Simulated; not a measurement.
**Lattice dynamics of CsBr (Pm-3m)**

How does CsBr (Pm-3m) vibrate, and is this structure a minimum?

Main program and level: unnamed code; DFT PBE, scalar-relativistic, plane waves, PAW.

This is a report of a sequence of runs, with most program output left out.

The database entry behind the starting cell differs from later determinations by our own check (0.1 to 0.3 % short, probably kX units), so it need not match the best structure at ambient conditions.

**1. The structure**

The structure is cubic, space group Pm-3m (No. 221). The conventional cell has a = 4.286 Å, b = 4.286 Å, c = 4.286 Å, α = 90.00°, β = 90.00°, γ = 90.00°. Nearest to Cs lie 8 Br at 3.71 Å. Nearest to Br lie 8 Cs at 3.71 Å. Farther neighbours and most contacts between anions are not listed.

**2. Bringing the structure to rest**

The cell and atoms are relaxed, since residual forces and stress would shift the frequencies.

input.yaml reads:

```yaml
crystal:
  lattice:
    - [4.286, 0.0, 0.0]
    - [0.0, 4.286, 0.0]
    - [0.0, 0.0, 4.286]
  atoms:
    - { symbol: Cs, position: [0.0, 0.0, 0.0] }
    - { symbol: Br, position: [0.5, 0.5, 0.5] }
kpoints:
  mp_grid: { grid: [6, 6, 6] }
hamiltonian:
  xc: pbe
scf:
  occupations: { method: gaussian, width: 0.02 }
output:
  forces: true
  stress: true
  eigenvalues: true
relax:
  adjacent_minimum: "off"
  f_tol: 0.005
  max_steps: 80
  cell: { stress_tol: 0.05 }
```

Run with:

```bash
> dft run input.yaml --threads 4 --pin off --max-ram 7168MiB --backend cpu --events-out ev --progress --plain --runs-dir out
```

Elapsed: 2.2 s, on 4 threads of Arm Neoverse V1, shared host; peak memory 0.35 GiB.

Step by step:

| step | energy less that of the first step (eV) | largest force component (eV/Å) | pressure (GPa) | volume (Å³) |
| --- | --- | --- | --- | --- |
| 1 | 0.0000 | 0.0000 | 1.05 | 78.73 |
| 2 | -0.0113 | 0.0000 | 0.60 | 80.95 |
| 3 | -0.0177 | 0.0000 | 0.07 | 84.12 |
| 4 | -0.0178 | 0.0000 | 0.01 | 84.56 |
| 5* | -0.0179 | 0.0000 | 0.00 | 84.56 |

Relaxation steps marked * repeat the geometry before them on a plane-wave basis chosen anew for their cell, so energy and pressure can jump there.

The run keeps the 48 symmetry operations that it works with, so distortions that break them were not tested.

| conventional cell, symmetrised | before | after | change |
| --- | --- | --- | --- |
| a (Å) | 4.286 | 4.389 | +2.4 % |
| b (Å) | 4.286 | 4.389 | +2.4 % |
| c (Å) | 4.286 | 4.389 | +2.4 % |
| volume (Å³/atom) | 39.37 | 42.28 | +7.4 % |

The relaxed structure:

```xyz
2
Lattice="4.3893 0.0000 0.0000 0.0000 4.3893 0.0000 0.0000 0.0000 4.3893" Properties=species:S:1:pos:R:3 pbc="T T T"
Cs    0.0000    0.0000    0.0000
Br    2.1947    2.1947    2.1947
```

Numbers from this step:

- pressure: 0.004417 GPa
- gap on the k-mesh: 4.255 eV
- volume per atom: 42.28 Å³
- direct gap on mesh: 4.275 eV

In this step the volume went from 39.37 to 42.28 Å³/atom.

**3. Relaxing to small forces for the phonons**

Phonons need a cell at rest on their own settings, so the relaxation is repeated with tight tolerances on forces and stress on the k mesh and occupations of the first response run.

input.yaml, the sections that differ from step 2:

```yaml
crystal:
  lattice:
    - [4.3893097455, 0.0, 0.0]
    - [0.0, 4.3893097455, 0.0]
    - [0.0, 0.0, 4.3893097455]
  atoms:
    - { symbol: Cs, position: [0.0, 0.0, 0.0] }
    - { symbol: Br, position: [0.5, 0.5, 0.5] }
scf:
  occupations: { method: fixed }
relax:
  adjacent_minimum: "off"
  f_tol: 0.001
  max_steps: 60
  cell: { stress_tol: 0.01 }
# kpoints, hamiltonian, output: as in step 2
```

The job ended after 1.1 s (4 threads; peak memory 0.34 GiB).

Little changed from the start: no atom moved by 0.005 Å and no cell edge by 0.1 %.

This step gave:

| Property | Result |
| --- | --- |
| pressure | 0.004418 GPa |

The forces vanish by symmetry and the pressure is 0.004 GPa, within the tolerances set. The cell now holds 42.28 Å³/atom.

**4. Linear response at the zone centre**

The zone centre comes first: it holds the modes that light can see, as far as symmetry allows. The response to a homogeneous field gives the Born charges and the dielectric tensor.

input.yaml, the sections that differ from step 3:

```yaml
output:
  eigenvalues: true
phonons:
  method: dfpt
  dielectric: true
  rigid_motions: translations
# crystal, kpoints, hamiltonian, scf: as in step 3
# relax: removed
```

Wall time 7.6 s (4 threads); peak memory 0.5 GiB.

Numbers from this step:

- sum-rule residual before enforcement: 5.59e-4 eV/Å²
- miss of the charge sum rule: 0.001119 e
- estimated error of the dielectric tensor: 0.006441
- estimated error of the Born charges: 0.01023 e
- point group: m-3m
- highest optical mode at the zone centre (no LO-TO term): 55.03 cm⁻¹
- lowest optical zone-centre mode: 55.03 cm⁻¹
- mean high-frequency dielectric constant: 2.932
- largest Born charge (third of the trace): 1.318 e
- mean static dielectric constant: 9.621
- top of the zone-centre spectrum with the field: 99.68 cm⁻¹

Without the LO-TO term. Patterns of degenerate modes are one choice out of their space. Modes at Γ, with each element's share of the kinetic energy:

| mode | frequency (cm⁻¹) | symmetry | Cs % | Br % |
| --- | --- | --- | --- | --- |
| 1 | 0.0 | acoustic | 62 | 38 |
| 2 | 0.0 | acoustic | 62 | 38 |
| 3 | 0.0 | acoustic | 62 | 38 |
| 4 | 55.0 | T1u | 38 | 62 |
| 5 | 55.0 | T1u | 38 | 62 |
| 6 | 55.0 | T1u | 38 | 62 |

Displacements in mode 6 (55.0 cm⁻¹), the largest set to 1:
```
Cs1  0.00  0.03 -0.60
Br2  0.00 -0.05  1.00
```

Optical modes at the zone centre, without and with the macroscopic field of the longitudinal modes; each column is sorted by frequency, so a row need not hold one and the same mode. Modes with and without the field, by row:

| rank among optical modes | no field (cm⁻¹) | q along (1, 0, 0) (cm⁻¹) |
| --- | --- | --- |
| 1 | 55 | 55 |
| 2 | 55 | 55 |
| 3 | 55 | 99.7 |

Born charge (rows field, columns displacement) (e), principal values of the symmetric part by kind of site:

| atom | atoms with these values | low | middle | high | mean |
| --- | --- | --- | --- | --- | --- |
| Cs1 | 1 | 1.32 | 1.32 | 1.32 | 1.32 |
| Br2 | 1 | -1.32 | -1.32 | -1.32 | -1.32 |

In full for Br2:

```
-1.32  0.00  0.00
 0.00 -1.32  0.00
 0.00  0.00 -1.32
```

High-frequency dielectric tensor:

```
2.93 0.00 0.00
0.00 2.93 0.00
0.00 0.00 2.93
```

Static dielectric tensor (ions relaxed, fixed cell):

```
9.62 0.00 0.00
0.00 9.62 0.00
0.00 0.00 9.62
```

Transverse modes. Lines of the infrared spectrum (strongest = 100):

| position (cm⁻¹) | label | relative intensity |
| --- | --- | --- |
| 55 | T1u | 100 |

Before it was imposed, the acoustic sum rule was missed by 5.6e-4 eV/Å² and the charge sum rule by 0.0011 e. Small misses are needed for a sound result but don't prove that mesh and cutoff are converged. The lowest optical mode is real, 55.0 cm⁻¹.

**5. Phonons on a q mesh**

Stability and thermal properties need the whole zone. Linear response on a 2×2×2 q mesh gives force constants as far as a supercell of that size would, and the tensors from the zone-centre run are typed in so that the long-range dipole term is interpolated apart.

input.yaml, the sections that differ from step 4:

```yaml
phonons:
  method: dfpt
  qmesh: [2, 2, 2]
  temperatures: { t_max: 1000, t_step: 50 }
  qpath:
    path:
      - [[0.0, 0.0, 0.0], [0.0, 0.5, 0.0], [0.5, 0.5, 0.0], [0.0, 0.0, 0.0], [0.5, 0.5, 0.5], [0.0, 0.5, 0.0]]
      - [[0.5, 0.5, 0.5], [0.5, 0.5, 0.0]]
    npoints: 10
  non_analytic_term:
    high_frequency_dielectric_tensor: [[2.9325, 0.0, 0.0], [0.0, 2.9325, 0.0], [0.0, 0.0, 2.9325]]
    born_effective_charges:
      - { species: Cs, tensor: [[1.3181, 0.0, 0.0], [0.0, 1.3181, 0.0], [0.0, 0.0, 1.3181]] }
      - { species: Br, tensor: [[-1.3181, 0.0, 0.0], [0.0, -1.3181, 0.0], [0.0, 0.0, -1.3181]] }
    source: "zone-centre run at this cell"
# crystal, kpoints, hamiltonian, scf, output: as in step 4
```

Elapsed: 13 s, on 4 threads; peak memory 0.53 GiB; 50 s of CPU time.

This step gave:

* sum-rule residual before enforcement: 5.41e-4 eV/Å²
* lowest frequency on the path: 0 cm⁻¹
* highest frequency on the path or at a solved wavevector: 99.7 cm⁻¹
* mean frequency: 51.9 cm⁻¹
* Debye temperature (second moment): 101 K
* logarithmic mean frequency: 48.9 cm⁻¹
* lowest mode on the q mesh (acoustic modes at Γ apart): 26.13 cm⁻¹
* zero-point energy per atom: 9.65 meV
* heat capacity at 300 K: 24.80 J/(mol atoms K)
* vibrational entropy at 300 K: 61.18 J/(mol atoms K)

Frequencies (cm⁻¹) solved at each irreducible wavevector; negative means imaginary. Frequencies by wavevector, by row:

| q in reciprocal lattice units | star | mode 1 | mode 2 | mode 3 | mode 4 | mode 5 | mode 6 |
| --- | --- | --- | --- | --- | --- | --- | --- |
| 0 0 0 | 1 | 0 | 0 | 0 | 55 | 55 | 55 |
| 0 0 -0.5 | 3 | 30.2 | 30.2 | 45.5 | 45.5 | 70.9 | 84.9 |
| 0 -0.5 -0.5 | 3 | 26.1 | 39.6 | 49.9 | 49.9 | 69.3 | 69.3 |
| -0.5 -0.5 -0.5 | 1 | 51.1 | 51.1 | 51.1 | 68 | 68 | 68 |

Interpolated from a 2×2×2 q mesh, rough between the solved points, with the LO-TO term (at Γ the limit along the path; where Γ stands inside the path, tables give the limit on arrival). The phonon branches at the labelled points (cm⁻¹):

| point | branch 1 | branch 2 | branch 3 | branch 4 | branch 5 | branch 6 |
| --- | --- | --- | --- | --- | --- | --- |
| Γ | 0 | 0 | 0 | 55 | 55 | 100 |
| halfway | 19 | 19 | 44 | 52 | 52 | 96 |
| X | 30 | 30 | 46 | 46 | 71 | 85 |
| halfway | 28 | 43 | 44 | 56 | 64 | 76 |
| M | 26 | 40 | 50 | 50 | 69 | 69 |
| halfway | 23 | 36 | 48 | 49 | 64 | 82 |
| Γ | 0 | 0 | 0 | 55 | 55 | 100 |
| halfway | 37 | 37 | 51 | 60 | 60 | 73 |
| R | 51 | 51 | 51 | 68 | 68 | 68 |
| halfway | 40 | 44 | 54 | 54 | 62 | 72 |
| X | 30 | 30 | 46 | 46 | 71 | 85 |
| jump to R | 51 | 51 | 51 | 68 | 68 | 68 |
| halfway | 41 | 50 | 50 | 56 | 69 | 69 |
| M | 26 | 40 | 50 | 50 | 69 | 69 |

Tetrahedra on a 14×14×14 mesh, mean over bins of 1 cm-1. Interpolated from a 2×2×2 q mesh, rough between the solved points. Table of phonon density of states by wavenumber; read off at these points:

| wavenumber (cm⁻¹) | phonon density of states (1/cm⁻¹/cell) |
| --- | --- |
| 0.5 | 1.0e-5 |
| 3.5 | 2.8e-4 |
| 5.5 | 7.4e-4 |
| 8.5 | 0.00218 |
| 11.5 | 0.00454 |
| 13.5 | 0.00735 |
| 16.5 | 0.0124 |
| 19.5 | 0.0188 |
| 21.5 | 0.0250 |
| 24.5 | 0.0400 |
| 27.5 | 0.104 |
| 28.5 | 0.105 |
| 29.5 | 0.102 |
| 32.5 | 0.0735 |
| 35.5 | 0.0659 |
| 37.5 | 0.0647 |
| 40.5 | 0.0778 |
| 43.5 | 0.0927 |
| 45.5 | 0.149 |
| 48.5 | 0.176 |
| 50.5 | 0.202 |
| 51.5 | 0.174 |
| 54.5 | 0.182 |
| 55.5 | 0.228 |
| 56.5 | 0.129 |
| 59.5 | 0.0675 |
| 62.5 | 0.115 |
| 63.5 | 0.125 |
| 64.5 | 0.101 |
| 67.5 | 0.0844 |
| 68.5 | 0.156 |
| 70.5 | 0.0781 |
| 72.5 | 0.0486 |
| 75.5 | 0.0367 |
| 78.5 | 0.0323 |
| 80.5 | 0.0303 |
| 83.5 | 0.0286 |
| 86.5 | 0.0219 |
| 88.5 | 0.0184 |
| 91.5 | 0.0145 |
| 94.5 | 0.0109 |
| 96.5 | 0.00823 |
| 99.5 | 2.3e-4 |

The partial phonon density of states has structure finer than the step of the table below, so its rows give means over 5 cm⁻¹, whole bins alone (the curve runs from -10 to 112 cm⁻¹). Peaks (cm⁻¹: height): Br 53.8: 0.0860, 68.5: 0.0936; Cs 29.2: 0.0794, 51.5: 0.101.

Phonopy on the run's constants, 13x13x13 mesh, Gaussian sigma 2.0 cm-1. Interpolated from a 2×2×2 q mesh, rough between the solved points. Partial phonon density of states against wavenumber; means over each step; values in 1/cm⁻¹/cell:

| wavenumber (cm⁻¹) | Br | Cs |
| --- | --- | --- |
| -5 | 1.2e-5 | 1.8e-5 |
| 0 | 1.0e-4 | 1.7e-4 |
| 5 | 4.5e-4 | 7.8e-4 |
| 10 | 0.00131 | 0.00239 |
| 15 | 0.00368 | 0.00729 |
| 20 | 0.00649 | 0.0160 |
| 25 | 0.00966 | 0.0451 |
| 30 | 0.0108 | 0.0744 |
| 35 | 0.00863 | 0.0588 |
| 40 | 0.0225 | 0.0589 |
| 45 | 0.0611 | 0.0703 |
| 50 | 0.0817 | 0.0923 |
| 55 | 0.0783 | 0.0755 |
| 60 | 0.0586 | 0.0364 |
| 65 | 0.0737 | 0.0279 |
| 70 | 0.0797 | 0.0112 |
| 75 | 0.0375 | 0.00341 |
| 80 | 0.0262 | 0.00440 |
| 85 | 0.0195 | 0.00520 |
| 90 | 0.0118 | 0.00491 |
| 95 | 0.00671 | 0.00347 |
| 100 | 0.00169 | 9.6e-4 |
| 105 | 3.8e-5 | 2.2e-5 |

Second derivatives of the energy by pair, one row for each kind of neighbour of each atom listed. Each entry sums the pair over the periodic images of the supercell that the q mesh stands for, and in a polar crystal it holds the long-range dipole part too. Force constants by pair, by row:

| atom | neighbour | distance (Å) | third of the trace (eV/Å²) | along the pair's line (eV/Å²) |
| --- | --- | --- | --- | --- |
| Cs1 | itself | 0 | 1.037 | – |
| Cs1 | Br | 3.801 | -0.0695 | -0.1487 |
| Cs1 | Cs | 4.389 | -0.0805 | -0.5919 |
| Cs1 | Cs | 6.207 | -0.0404 | -0.1197 |
| Br2 | itself | 0 | 1.04 | – |
| Br2 | Cs | 3.801 | -0.0695 | -0.1487 |
| Br2 | Br | 4.389 | -0.0895 | -0.4819 |
| Br2 | Br | 6.207 | -0.0276 | -0.0828 |

Harmonic thermodynamic functions per atom, from the density of states. Interpolated from a 2×2×2 q mesh, rough between the solved points. Thermodynamic functions, by row:

| T (K) | F_vib (meV/atom) | S (J/mol-atom/K) | C_V (J/mol-atom/K) |
| --- | --- | --- | --- |
| 0 | 9.65 | 0 | 0 |
| 50 | 5.71 | 18.79 | 20.56 |
| 100 | -8.43 | 34.34 | 23.71 |
| 200 | -53.68 | 51.15 | 24.62 |
| 300 | -112.2 | 61.18 | 24.8 |
| 400 | -179.5 | 68.32 | 24.86 |
| 500 | -253.3 | 73.87 | 24.89 |
| 600 | -332.3 | 78.41 | 24.9 |
| 700 | -415.6 | 82.25 | 24.91 |
| 800 | -502.6 | 85.58 | 24.92 |
| 900 | -592.9 | 88.51 | 24.92 |
| 1000 | -686 | 91.14 | 24.93 |

Harmonic mean-square displacement, third of the trace. Interpolated from a 2×2×2 q mesh, rough between the solved points. Mean square displacements, by row:

| T (K) | Cs1 U_eq (Å²) | Br2 U_eq (Å²) |
| --- | --- | --- |
| 0 | 0.00322 | 0.00395 |
| 100 | 0.01399 | 0.01307 |
| 300 | 0.04117 | 0.03787 |
| 600 | 0.08218 | 0.07548 |

Symmetry leaves 4 wavevectors to solve. The lowest mode among them, the acoustic zeros apart, lies at q = (0, -0.5, -0.5) and is real, 26.1 cm⁻¹.

**6. Results**

```json
{
  "space group after relaxation (within 0.01 Å)": "Pm-3m",
  "volume per atom": "42.3 Å³",
  "gap on the k-mesh": "4.25 eV",
  "highest optical mode at the zone centre (no LO-TO term)": "55.0 cm⁻¹",
  "top of the zone-centre spectrum with the field": "99.7 cm⁻¹",
  "lowest optical zone-centre mode": "55.0 cm⁻¹",
  "mean high-frequency dielectric constant": "2.93",
  "mean static dielectric constant": "9.62",
  "largest Born charge (third of the trace)": "1.32 e",
  "lowest mode on the q mesh (acoustic modes at Γ apart)": "26.1 cm⁻¹",
  "highest frequency on the path or at a solved wavevector": "99.7 cm⁻¹",
  "zero-point energy per atom": "9.65 meV",
  "heat capacity at 300 K": "24.8 J/(mol atoms K)",
  "vibrational entropy at 300 K": "61.2 J/(mol atoms K)",
  "Debye temperature (second moment)": "101 K",
  "imaginary modes on the 2×2×2 q mesh": "none"
}
```

In words: The structure is a minimum as far as tested: no mode is imaginary at the 4 irreducible wavevectors of the 2×2×2 mesh, and the softest away from the acoustic zeros lies at 26 cm⁻¹. Without the field, the optical modes at Γ form one degenerate level at 55 cm⁻¹. With the macroscopic field of the longitudinal modes the top of the zone-centre spectrum lies at 100 cm⁻¹, against 55 cm⁻¹ without it. Lattice motion raises the mean dielectric constant from 2.932 to 9.621. The strongest infrared line is at 55 cm⁻¹. The q mesh stands for a supercell only 8.8 Å across, so branches between the solved wavevectors are rough. Spin-orbit coupling is left out, which can matter for the heavy elements here. These are harmonic frequencies at zero temperature: anharmonic shifts, linewidths and thermal expansion are left out.

[Logs are printed without paths, hosts, clocks, repeated set-up lines and the standing remarks that a program may print on its own settings, such as how far it seeks lower states.]

[Hosts, paths, dates, database ids (printed as entryN), source tags and the programs' standing remarks are cut or masked in the printed files.]
